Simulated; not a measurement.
## Band gap of MgI2 (layers cut from the bulk crystal) from density functionals to GW

Aim: the gap of MgI2 (layers cut from the bulk crystal) at several levels of theory on one structure, with the time that each takes.

Main program and level: unnamed code; density functionals, hybrids and G0W0, plane waves, PAW.

This is a report of a sequence of runs, with most program output left out.

**1. Starting point**

The cell holds 3 atoms: 2 I and 1 Mg. Its edges and angles: a = 4.133 Å, b = 4.133 Å, c = 29.900 Å, α = 90.0°, β = 90.0°, γ = 120.0°. It derives from MgI2. Vacuum lies along c.

Structure file:

```cif
data_structure
_symmetry_space_group_name_H-M 'P 1'
_symmetry_Int_Tables_number 1
_cell_length_a 4.1332
_cell_length_b 4.1332
_cell_length_c 29.9000
_cell_angle_alpha 90.000
_cell_angle_beta 90.000
_cell_angle_gamma 120.000
_cell_volume 442.37
loop_
_atom_site_label
_atom_site_type_symbol
_atom_site_fract_x
_atom_site_fract_y
_atom_site_fract_z
_atom_site_occupancy
I1 I 0.66667 0.33333 0.44377 1
Mg2 Mg 0.00000 0.00000 0.50000 1
I3 I 0.33333 0.66667 0.55623 1
```

The structure was relaxed with PBE-D3(BJ). At the settings of the band run the largest force is still 0.09 eV/Å. The runs that relaxed it are not among those shown. Spin-orbit coupling is left out unless a step names it. The Coulomb interaction is cut off across the vacuum.

**2. PBE on the 6×6×1 mesh**

Levels along a band path, at the cheap level, show where the edges lie and whether the meshes to come will hold them.

This step: DFT, PBE, plane waves, PAW; PAW set soft_1.

input.yaml

```yaml
crystal:
  lattice:
    - [4.1332292702, 0.0, 0.0]
    - [-2.0666146351, 3.5794815476, 0.0]
    - [0.0, 0.0, 29.9]
  atoms:
    - { symbol: I, position: [0.6666666667, 0.3333333333, 0.4437708976] }
    - { symbol: Mg, position: [0.0, 0.0, 0.5] }
    - { symbol: I, position: [0.3333333333, 0.6666666667, 0.5562291024] }
  periodic: [true, true, false]
kpoints:
  mp_grid: { grid: [6, 6, 1] }
  band_path:
    path:
      - [0, 0, 0]
      - [0.5, 0, 0]
      - [0.3333333333333, 0.3333333333333, 0]
      - [0, 0, 0]
    npoints: 10
hamiltonian:
  xc: pbe
  pseudopotentials: { kind: paw, paw: { folder: soft_1 } }
scf:
  occupations: { method: fermi_dirac, width: 0.02 }
  n_extra_bands: 5
output:
  eigenvalues: true
  forces: true
  stress: true
  write_density: true
  write_potential: true
  elf: true
  volumetric_format: npy
```

The run is started by

```bash
dft run input.yaml --threads 3 --pin off --max-ram 92160MiB --backend cuda --events-out ev --progress --plain --runs-dir out --devices 1 --max-vram 13GiB
```

Elapsed: 7 s, on 1 × NVIDIA H100 80GB HBM3 (shared by 6 runs) with 3 threads of AMD EPYC 7R13 (Zen 3), shared host; peak memory 1.1 GiB.

This step gave:

* filled bands: 22
* gap: 3.640 eV
* valence top at: Γ
* conduction bottom at: M
* least direct gap: 4.085 eV
* cell height: 29.9 Å
* thickness between outer atoms: 3.363 Å
* ionisation potential (top face): 6.345 eV
* electron affinity (top face): 2.705 eV

The gap is indirect, with the least direct gap 0.45 eV higher.

**3. PBE+SOC on the 6×6×1 mesh**

The many-body steps leave out spin-orbit coupling, so its effect is taken from a two-component run, with twice the bands.

This step: DFT, PBE with spin-orbit coupling, plane waves, PAW; PAW set soft_1.

input.yaml

```yaml
crystal:
  lattice:
    - [4.1332292702, 0.0, 0.0]
    - [-2.0666146351, 3.5794815476, 0.0]
    - [0.0, 0.0, 29.9]
  atoms:
    - { symbol: I, position: [0.6666666667, 0.3333333333, 0.4437708976] }
    - { symbol: Mg, position: [0.0, 0.0, 0.5] }
    - { symbol: I, position: [0.3333333333, 0.6666666667, 0.5562291024] }
  periodic: [true, true, false]
kpoints:
  mp_grid: { grid: [6, 6, 1] }
  band_path:
    path: [[0.0, 0.0, 0.0], [0.5, 0.0, 0.0], [0.3333333333, 0.3333333333, 0.0]]
    npoints: 1
hamiltonian:
  xc: pbe
  pseudopotentials: { kind: paw_fr, paw: { folder: soft_1 } }
scf:
  occupations: { method: fixed }
  n_extra_bands: 10
magnetization:
  noncollinear: true
  spin_orbit: true
output:
  eigenvalues: true
  forces: true
  stress: true
```

It took 9.4 s on 1 × NVIDIA H100 80GB HBM3 (shared by 6 runs) with 3 threads; peak memory 1.1 GiB; 14 s of CPU time.

Numbers from this step:

```yaml
gap: 3.286 eV
valence_top_at: Γ
conduction_bottom_at: M
least_direct_gap: 3.733 eV
cell_height: 29.9 Å
thickness_between_outer_atoms: 3.363 Å
ionisation_potential_top_face: 5.980 eV
electron_affinity_top_face: 2.694 eV
```

The gap stands −0.35 eV against PBE.

**4. HSE06 on the 6×6×1 mesh**

The screened hybrid is the usual rung above semilocal functionals: a quarter of exact exchange, cut off beyond a few ångström.

This step: DFT, HSE06, plane waves, PAW; PAW set soft_1.

input.yaml, the sections that differ from step 3:

```yaml
hamiltonian:
  xc: hse06
  pseudopotentials: { kind: paw, paw: { folder: soft_1 } }
scf:
  occupations: { method: fixed }
  n_extra_bands: 5
output:
  eigenvalues: true
# crystal, kpoints: as in step 3
# magnetization: removed
```

Wall time 29 s (1 × NVIDIA H100 80GB HBM3 (shared by 6 runs) with 3 threads); peak memory 1.4 GiB.

This step gave:

```
gap                             : 4.597 eV
valence top at                  : Γ
conduction bottom at            : M
least direct gap                : 5.101 eV
ionisation potential (top face) : 7.012 eV
electron affinity (top face)    : 2.415 eV
```

The gap stands +0.96 eV against PBE.

**5. G0W0@PBE, 6×6×1 mesh, 526 empty bands, screening to 65 eV, PAW set soft_1 files**

G0W0 replaces the xc potential by the self-energy, built once from these orbitals. Only a window of levels is corrected, while the sums run over the empty bands that the input names. This step takes PAW set soft_1 files.

This step: G0W0 on PBE, plane waves, PAW; PAW set soft_1.

input.yaml, as its differences from that of step 4:

```diff
@@ -12,7 +12,4 @@
   mp_grid: { grid: [6, 6, 1] }
-  band_path:
-    path: [[0.0, 0.0, 0.0], [0.5, 0.0, 0.0], [0.3333333333, 0.3333333333, 0.0]]
-    npoints: 1
 hamiltonian:
-  xc: hse06
+  xc: pbe
   pseudopotentials: { kind: paw, paw: { folder: soft_1 } }
@@ -20,4 +17,8 @@
   occupations: { method: fixed }
-  n_extra_bands: 5
-output:
-  eigenvalues: true
+  convergence: { dr2_threshold: 1.0e-10 }
+gw:
+  n_empty_bands: 526
+  ecut_chi: 65.0
+  qp_bands: [v2, c2]
+  qp_kpoints: band_edges
+  screening: { model: contour_deformation }
```

The job ended after 48 s (1 × NVIDIA H100 80GB HBM3 (shared by 6 runs) with 3 threads; peak memory 2.2 GiB; 79 s of CPU time).

This step gave:

- bands summed: 548
- plane waves in the screening matrix: 537
- G0W0 gap on the mesh: 5.825 eV
- k of the valence top: 0, 0, 0
- k of the conduction bottom: 0, -0.5, 0
- starting gap on the mesh: 3.640 eV
- least direct G0W0 gap on the computed points: 6.275 eV

The gap on the mesh goes from 3.64 eV to 5.83 eV, a correction of +2.19 eV. Between the two edge states, bare exchange in place of the xc potential would open the gap by 6.66 eV, and correlation takes back 4.47 eV.

**6. The ladder**

Times are wall times on 1 × NVIDIA H100 80GB HBM3 (shared by 6 runs) with 3 threads of AMD EPYC 7R13 (Zen 3), shared host, good to a factor of about two. G0W0 rows are gaps on the mesh, lowered by the amount that the mesh misses the start's edges, a rough step that assumes the same correction there, and left as they are where G0W0 moved an edge. Each GW time includes its own self-consistent start, and the row with a band path holds that path's cost.

```tsv
level	mesh	empty bands, cutoff	gap (eV)	least direct gap (eV)	time
PBE	6×6×1	-	3.64	4.09	7 s
PBE+SOC	6×6×1	-	3.29	3.73	9.4 s
HSE06	6×6×1	-	4.60	5.10	29 s
G0W0@PBE	6×6×1	526, 65 eV	5.83	-	48 s
```

**7. Outcome**

| Quantity | Value |
| --- | --- |
| PBE | 3.64 eV |
| PBE+SOC | 3.29 eV |
| HSE06 | 4.60 eV |
| G0W0@PBE | 5.83 eV (548 bands) |
| how G0W0 is read | gap on the mesh, lowered by the amount that the mesh misses the start's edges, a rough step that assumes the same correction there |
| known limits | not at the basis limit; coarse mesh for a sheet; no spin-orbit coupling |

**Reading.** No functional comes within 0.25 eV of G0W0@PBE. Of the functionals, HSE06 lies nearest G0W0@PBE (−1.23 eV). Spin-orbit coupling changes the PBE gap by −0.35 eV; only rows marked SOC hold it. Bands and cutoff are finite, so the gap is not at the basis limit. The miss can reach some tenths of an eV and take either sign; the mesh is an error of its own. The mesh in the plane is coarse for a sheet; gap and any exciton binding can still move on denser ones.

[Paths, hosts, dates, memory and timing lines, banners, echoed tables and standing remarks are left out of the program output.]

[Logs are printed without paths, hosts, clocks, repeated set-up lines and the standing remarks that a program may print on its own settings, such as how far it seeks lower states.]

[Runs of the session that timed out or met a known fault of the program may be left out.]

[Cells called generated may have been cut or substituted from an entry of the Crystallography Open Database or the Materials Project.]

[Hosts, paths, dates, database ids (printed as entryN), source tags and the programs' standing remarks are cut or masked in the printed files.]
